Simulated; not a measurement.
## GaSb: intrinsic spin Hall effect

Aim: the intrinsic spin Hall conductivity of GaSb and its change with filling.

Method: PBE, plane waves, spinors with spin–orbit coupling; Wannier interpolation on the program's states.

The database entry behind the starting cell differs from later determinations by our own check (about 0.4 % long), so it need not match the best structure at ambient conditions.

### Step 1. The starting structure

It takes space group F-43m (No. 216, cubic). Conventional cell: a = 6.118 Å, b = 6.118 Å, c = 6.118 Å, α = 90.00°, β = 90.00°, γ = 90.00°. Nearest to Ga lie 4 Sb at 2.65 Å. Sb has 4 Ga at 2.65 Å nearest. Farther neighbours are not listed.

As a file:

```cif
data_structure
_symmetry_space_group_name_H-M 'F-43m'
_symmetry_Int_Tables_number 216
_cell_length_a 6.1180
_cell_length_b 6.1180
_cell_length_c 6.1180
_cell_angle_alpha 90.000
_cell_angle_beta 90.000
_cell_angle_gamma 90.000
_cell_volume 229.00
loop_
_atom_site_label
_atom_site_type_symbol
_atom_site_symmetry_multiplicity
_atom_site_Wyckoff_symbol
_atom_site_fract_x
_atom_site_fract_y
_atom_site_fract_z
_atom_site_occupancy
Ga1 Ga 4 a 0.00000 0.00000 0.00000 1
Sb1 Sb 4 d 0.25000 0.25000 0.75000 1
```

The cell is taken from the Crystallography Open Database. 

### Step 2. Self-consistent run

A spin Hall current needs spin–orbit coupling here, so the states are spinors from the start. The run fixes the density and the energy scale for the windows of the Wannier step. A path through the zone is solved too, as a test for the model.

input.yaml reads:

```yaml
crystal:
  lattice:
    - [0.0, 3.059, 3.059]
    - [3.059, 0.0, 3.059]
    - [3.059, 3.059, 0.0]
  atoms:
    - { symbol: Ga, position: [0.0, 0.0, 0.0] }
    - { symbol: Sb, position: [0.25, 0.25, 0.25] }
kpoints:
  mp_grid: { grid: [6, 6, 6] }
  band_path:
    path:
      - [0.0, 0.0, 0.0]
      - [-0.5, -0.5, 0.0]
      - [-0.375, -0.375, 0.25]
      - [-0.375, 0.0, 0.375]
      - [0.0, 0.0, 0.0]
      - [0.0, 0.0, 0.5]
    npoints: 15
scf:
  occupations: { method: fermi_dirac, width: 0.05 }
  n_extra_bands: 10
  max_iter: 120
  convergence: { dr2_threshold: 1.0e-06 }
hamiltonian:
  xc: pbe
magnetization:
  noncollinear: true
  spin_orbit: true
output:
  write_bands: true
  eigenvalues: true
checkpoint:
  write: ck
```

Run with:

```sh
dft run input.yaml --threads 2 --pin off --max-ram 5120MiB --backend cpu --events-out ev --progress --plain --runs-dir out
```

Numbers of over 12 decimals in the logs are rounded to 6 here.

Log:

```text
scf.n_extra_bands = 10 over 28 filled bands (N_el = 28.0): the run solves 38 bands
Engine: dft, aarch64-unknown-linux-gnu
Pseudopotentials: kind: paw_fr
Pseudopotential: Ga, paw_fr, valence charge 13, recommended cutoff 420 eV (normal), Ga.paw#standard-fr
Pseudopotential: Sb, paw_fr, valence charge 15, recommended cutoff 420 eV (normal), Sb.paw#standard-fr
Functional definition: PBE
  parameter kappa = 0.804
  parameter beta = 0.066725
  exchange = pbe_x(kappa = kappa, mu = beta*pi^2/3)
  correlation = pbe_c(beta = beta)
non-collinear run that drives no moment, with spin-orbit: no starting moment large enough to seed its density (crystal.atoms[].spin), no starting occupations that ask for one, no magnetisation constraint and no magnetic field, so the semilocal B_xc is pinned to zero
Crystal: 2 atoms, lattice volume = 57.249 Å³
Basis set: ecut = 420 eV, 1139 PW (Γ)
Bands: 38, of which v1, the nominal top of the filled ones, is band 28 counted from 1 (27 counted from 0)
Symmetry: 24 space group operations + 24 with time reversal
Magnetic group: BNS 216.75 (UNI 1577), of the structure as read, at distance tolerance 3.9e-5 Å
k-points: 16 of 216 (time reversal used)
Projection manifold: j_resolved (fully-relativistic pseudo-atomic orbitals)
Non-local potential: Ga, projectors of the file, l = 0: 2, l = 1: 4, l = 2: 6, l = 3: 2
Non-local potential: Sb, projectors of the file, l = 0: 2, l = 1: 4, l = 2: 4, l = 3: 4
PAW form: soft (Blöchl's): semilocal exchange-correlation on the pseudo side does not see the compensation charge
PAW one-centre angular grid: Ga, 590 points (default); XC on 64 Gauss nodes
PAW one-centre angular grid: Sb, 590 points (default); XC on 96 Gauss nodes
Initial density: superposition of atomic densities (chi_scale 0.1, normalization cell, long waves kept (reshape's long-wave potential 0.00 eV rms))
Initial wavefunctions: pseudopotential atomic-orbital guess
Functional: x = pbe(κ = 0.804, μ = 0.219515), c = pbe(β = 0.066725)
SCF iter   1: F=—  HF=-10270.341824 eV  |F-HF|=—  |Δ(HF+E_count)|=         —  Δρ=2.85e-2  dr2=3.75e-1  dr2_m=0.00e0 (ungated)  ethr=3.10e-3  |M|=0.00e0 ∫|m|=0.00e0 μB  |m|>n=0.0e0 m-floor=0.0e0 τ_xc=0.0e0  β_m=0.30  ⟨swp⟩=8.4  Hψ=3219  notcnv=0  defer=8
preconditioner: auto → none  [insulator: Δε(μ)=0.264 eV  Ē_g=15.554 eV  σ=0.050 eV  W_gap=0.54  n_scr=14 (ndim 8)  ℏωp=20.8 eV  f_vac=0.007  D(μ)=0.11/eV (n_scr^D=0)  ε∞_Penn≈2.8]
SCF iter   2: F=—  HF=-10270.300373 eV  |F-HF|=—  |Δ(HF+E_count)|=   4.15e-2  Δρ=1.91e-2  dr2=1.59e-1  dr2_m=0.00e0 (ungated)  ethr=1.34e-3  |M|=0.00e0 ∫|m|=0.00e0 μB  |m|>n=0.0e0 m-floor=0.0e0 τ_xc=0.0e0  β_m=0.57  ⟨swp⟩=2.0  Hψ=842  notcnv=0  defer=46
SCF iter   3: F=—  HF=-10270.288439 eV  |F-HF|=—  |Δ(HF+E_count)|=   1.19e-2  Δρ=4.70e-3  dr2=6.96e-3  dr2_m=0.00e0 (ungated)  ethr=5.66e-4  |M|=0.00e0 ∫|m|=0.00e0 μB  |m|>n=0.0e0 m-floor=0.0e0 τ_xc=0.0e0  β_m=0.50  ⟨swp⟩=3.0  Hψ=1120  notcnv=0  defer=46
SCF iter   4: F=—  HF=-10270.284660 eV  |F-HF|=—  |Δ(HF+E_count)|=   3.78e-3  Δρ=1.23e-3  dr2=3.45e-4  dr2_m=0.00e0 (ungated)  ethr=2.49e-5  |M|=0.00e0 ∫|m|=0.00e0 μB  |m|>n=0.0e0 m-floor=0.0e0 τ_xc=0.0e0  β_m=0.58  ⟨swp⟩=2.0  Hψ=964  notcnv=0  defer=46
SCF iter   5: F=—  HF=-10270.284717 eV  |F-HF|=—  |Δ(HF+E_count)|=   5.71e-5  Δρ=2.60e-4  dr2=1.75e-5  dr2_m=0.00e0 (ungated)  ethr=1.23e-6  |M|=0.00e0 ∫|m|=0.00e0 μB  |m|>n=0.0e0 m-floor=0.0e0 τ_xc=0.0e0  β_m=0.67  ⟨swp⟩=2.4  Hψ=842  notcnv=0  defer=46
SCF iter   6: F=—  HF=-10270.284734 eV  |F-HF|=—  |Δ(HF+E_count)|=   1.72e-5  Δρ=5.86e-5  dr2=1.23e-6  dr2_m=0.00e0 (ungated)  ethr=6.25e-8  |M|=0.00e0 ∫|m|=0.00e0 μB  |m|>n=0.0e0 m-floor=0.0e0 τ_xc=0.0e0  β_m=0.71  ⟨swp⟩=2.9  Hψ=986  notcnv=0  defer=46
SCF iter   7: F=-10270.284735 eV  HF=-10270.284735 eV  |F-HF|=3.39e-8  |Δ(HF+E_count)|=   2.92e-7  Δρ=1.00e-5  dr2=3.66e-8  dr2_m=0.00e0 (ungated)  ethr=3.57e-9  |M|=0.00e0 ∫|m|=0.00e0 μB  |m|>n=0.0e0 m-floor=0.0e0 τ_xc=0.0e0  ⟨swp⟩=8.7  Hψ=2151  notcnv=0
SCF 1 converged in 7 iterations: F = -10270.284735 eV  dr2 = 3.66e-8
  greatest PAW one-centre occupation: 0.995 electrons in one spin orbital (limit 2), on the Sb atom at site 1 (counted from 0), in its partial waves of l = 2
NSCF: frozen V_eff on 76 k-points
SCF converged after 7 iterations
Magnetization: |M| = 0.0000 μB,  M = (+0.0000, +0.0000, +0.0000) μB
Absolute magnetization: 0.0000 μB (∫|m|)
  site 0: m = (+0.0000, +0.0000, +0.0000) μB, |m| = 0.0000 μB  (R = 1.09 Å)
  site 1: m = (+0.0000, +0.0000, +0.0000) μB, |m| = 0.0000 μB  (R = 1.09 Å)
Free energy (F): -10270.284735 eV
Harris-Foulkes:  -10270.284735 eV  (|F-HF|=3.39e-8)
Internal energy: -10270.283821 eV  (E = F + TS)
E sigma→0 (E₀):  -10270.284278 eV
Entropy (-TS):   -0.000914 eV (-0.457 meV/atom)
Fermi energy:    7.934739 eV
--- Per-component energies (eV) ---
  E_band       = -260.376542
  E_kinetic    = 323.399569
  E_local      = -3914.277000  (includes V_loc(G=0)·N_el)
  E_nonlocal   = 787.746361
  E_hartree    = 1802.092434
  E_xc         = -207.603162
  E_vxc        = -154.224717  (∫ρ·V_xc dr)
  E_paw        = -6567.722788  (= ΣΔE_a)
  E_vpaw       = -907.209535  (= ΣTr[D̂ρ^β])
  E_aug_tail   = -0.000097  (compensation charges beyond the density's cutoff)
  E_ewald      = -2493.919138
  E_smearing   = -0.000914  (= −TS)
  E_closure    = 0.000000  (closes the sum)
  Σ components = -10270.284735   (vs F -10270.284735, Δ=0.00e0)
--- Band table (eV; the first three rows and the last of 16) ---
  k-point 0: bands = [... 24 lower, 7.7551, 7.7551, 7.9409, 7.9409, 7.9409, 7.9409, 10.3565, 10.3565, ... 6 higher]
  k-point 1: bands = [... 24 lower, 7.0792, 7.0792, 7.5200, 7.5205, 8.7358, 8.7358, 10.9530, 10.9530, ... 6 higher]
  k-point 2: bands = [... 24 lower, 6.5489, 6.5489, 6.9651, 6.9652, 8.3156, 8.3156, 11.4160, 11.4160, ... 6 higher]
  k-point 15: bands = [... 24 lower, 4.3411, 4.6334, 4.7371, 4.7501, 10.1580, 10.3790, 10.5480, 10.5716, ... 6 higher]
```

The job ended after 14 s (2 threads of Arm Neoverse V2, shared host; peak memory 0.49 GiB).

Read from the output:

```yaml
fermi_energy: 7.935 eV
```

Electronic bands along the path, in eV, zero at the Fermi level; # counts the bands kept:

```
          point     #3     #4     #5     #6    #7    #8    #9   #10
              Γ  -0.18  -0.18   0.01   0.01  0.01  0.01  2.42  2.42
0.47 of the way  -1.92  -1.92  -1.63  -1.63  1.12  1.12  2.57  2.57
              X  -2.93  -2.93  -2.67  -2.67  0.70  0.70  1.04  1.04
0.47 of the way  -3.32  -3.17  -2.71  -2.67  0.89  0.93  1.67  1.72
              U  -3.94  -3.74  -2.42  -2.40  1.18  1.21  3.59  3.72
0.47 of the way  -3.87  -3.63  -2.87  -2.74  2.68  2.91  3.63  3.66
              K  -3.94  -3.74  -2.42  -2.40  1.18  1.21  3.59  3.72
0.47 of the way  -2.92  -2.69  -1.04  -1.01  1.69  1.82  3.69  3.72
              Γ  -0.18  -0.18   0.01   0.01  0.01  0.01  2.42  2.42
0.47 of the way  -1.09  -1.09  -0.66  -0.66  0.64  0.64  3.29  3.29
              L  -1.59  -1.59  -1.18  -1.18  0.19  0.19  3.48  3.48
```

The run, held to time reversal, converged; its Fermi energy lies at 7.93 eV on this program's zero.

### Step 3. Overlaps and projections

Hall sums need up to millions of k-points, far too many to solve directly. Wannier functions carry the Hamiltonian from a coarse mesh to any point. States in the frozen window are kept exactly on the mesh, and the wide outer window gives the s and p orbitals states to project on.

Trial orbitals: Ga 4s, Ga 4p, Sb 5s and Sb 5p (16 spinor functions). The windows are counted from the Fermi energy of the run before: outer to 13.6 eV above it, frozen to 2.3 eV.

input.yaml, the sections that differ from step 2:

```yaml
kpoints:
  mp_grid: { grid: [6, 6, 6] }
checkpoint:
  read: ck
output:
  wannier:
    kmesh: [4, 4, 4]
    projections:
      - { species: Ga, l: s, shell: 4 }
      - { species: Ga, l: p, shell: 4 }
      - { species: Sb, l: s, shell: 5 }
      - { species: Sb, l: p, shell: 5 }
    seedname: w
    disentanglement: { window: [-3.9, 21.52], frozen_window: [-3.9, 10.22] }
# crystal, scf, hamiltonian, magnetization: as in step 2
```

Log:

```text
[...]
Crystal: 2 atoms, lattice volume = 57.249 Å³
Basis set: ecut = 420 eV, 1139 PW (Γ)
Bands: 38, of which v1, the nominal top of the filled ones, is band 28 counted from 1 (27 counted from 0)
[... 1 set-up line left out ...]
[...]
k-points: 16 of 216 (time reversal used)
Projection manifold: j_resolved (fully-relativistic pseudo-atomic orbitals)
[...]
Stability of the state it starts from, as read at its close in the noncollinear treatment: not read negative (Ritz values of 1 − χ₀K, real part plus size of imaginary part, from 0.93 to 1.1, by its mixing steps under the symmetry group of the SCF that read it)
[...]
iter 1 solved again at ethr=7.60e-7 eV; its pass at ethr=3.10e-3 eV (dr2=2.13e-4 eV) is discarded
SCF iter   1: F=—  HF=-10270.284735 eV  |F-HF|=—  |Δ(HF+E_count)|=         —  Δρ=1.18e-5  dr2=4.86e-8  dr2_m=0.00e0 (ungated)  ethr=7.60e-7  |M|=0.00e0 ∫|m|=0.00e0 μB  |m|>n=0.0e0 m-floor=0.0e0 τ_xc=0.0e0  β_m=0.30  ⟨swp⟩=3.2  Hψ=4807  notcnv=0
eigensolver tolerance schedule: the retry pair's looser diagonalisation over-reported the residual by 4380.06 of it (diagonalisation noise at an unbounded share of the residual, at the tolerance the schedule requests for it); recorded, not acted on — ethr = c·dr2/N_el stays at c = 1.0e-1
[...]
SCF iter   2: F=-10270.284735 eV  HF=-10270.284735 eV  |F-HF|=2.90e-8  |Δ(HF+E_count)|=   1.46e-7  Δρ=5.28e-6  dr2=1.43e-8  dr2_m=0.00e0 (ungated)  ethr=1.73e-10  |M|=0.00e0 ∫|m|=0.00e0 μB  |m|>n=0.0e0 m-floor=0.0e0 τ_xc=0.0e0  ⟨swp⟩=7.1  Hψ=2183  notcnv=0
SCF 1 converged in 2 iterations: F = -10270.284735 eV  dr2 = 1.43e-8
[...]
NSCF: frozen V_eff on 10 k-points
the Wannier pass solved 10 of the 64 points of its mesh, and has the states at the others by symmetry: states obtained by the crystal's operations at points that were solved too leave a residual of 1.84e-13 eV (read by the count's bands and the next), within 5.56e-6 eV
[...]
SCF converged after 2 iterations
Magnetization: |M| = 0.0000 μB,  M = (+0.0000, +0.0000, +0.0000) μB
Absolute magnetization: 0.0000 μB (∫|m|)
  site 0: m = (+0.0000, +0.0000, +0.0000) μB, |m| = 0.0000 μB  (R = 1.09 Å)
  site 1: m = (+0.0000, +0.0000, +0.0000) μB, |m| = 0.0000 μB  (R = 1.09 Å)
Free energy (F): -10270.284735 eV
[...]
Internal energy: -10270.283821 eV  (E = F + TS)
E sigma→0 (E₀):  -10270.284278 eV
Entropy (-TS):   -0.000914 eV (-0.457 meV/atom)
Fermi energy:    7.934725 eV
[...]
--- Band table (eV; the first three rows and the last of 16) ---
  k-point 0: bands = [... 24 lower, 7.7551, 7.7551, 7.9408, 7.9408, 7.9408, 7.9408, 10.3565, 10.3565, ... 6 higher]
  k-point 1: bands = [... 24 lower, 7.0792, 7.0792, 7.5200, 7.5204, 8.7358, 8.7358, 10.9530, 10.9530, ... 6 higher]
  k-point 2: bands = [... 24 lower, 6.5489, 6.5489, 6.9651, 6.9651, 8.3156, 8.3156, 11.4160, 11.4160, ... 6 higher]
  k-point 15: bands = [... 24 lower, 4.3411, 4.6334, 4.7371, 4.7501, 10.1580, 10.3790, 10.5481, 10.5717, ... 6 higher]
```

Run time: 17 s. Hardware: 2 threads; peak memory 0.57 GiB; 33 s of CPU time.

The run wrote the overlaps, projections and energies for the next step.

### Step 4. Outcome

```json
{
  "Hall conductivities": "none obtained"
}
```

In words: No Hall value is taken from this chain: it ended before the sums over the zone.

[Logs and program files are shortened in this print: banners, set-up blocks, solver, clock and traceback lines can be left out without a mark of their own.]

[Logs are printed without paths, hosts, clocks, repeated set-up lines and the standing remarks that a program may print on its own settings, such as how far it seeks lower states.]

[Hosts, paths, dates, database ids (printed as entryN), source tags and the programs' standing remarks are cut or masked in the printed files.]

[Where a cell is said to come from a database of computed structures, the database is the Materials Project.]

[Lattice constants of own cells that a recipe calls measured were typed without a cited source.]
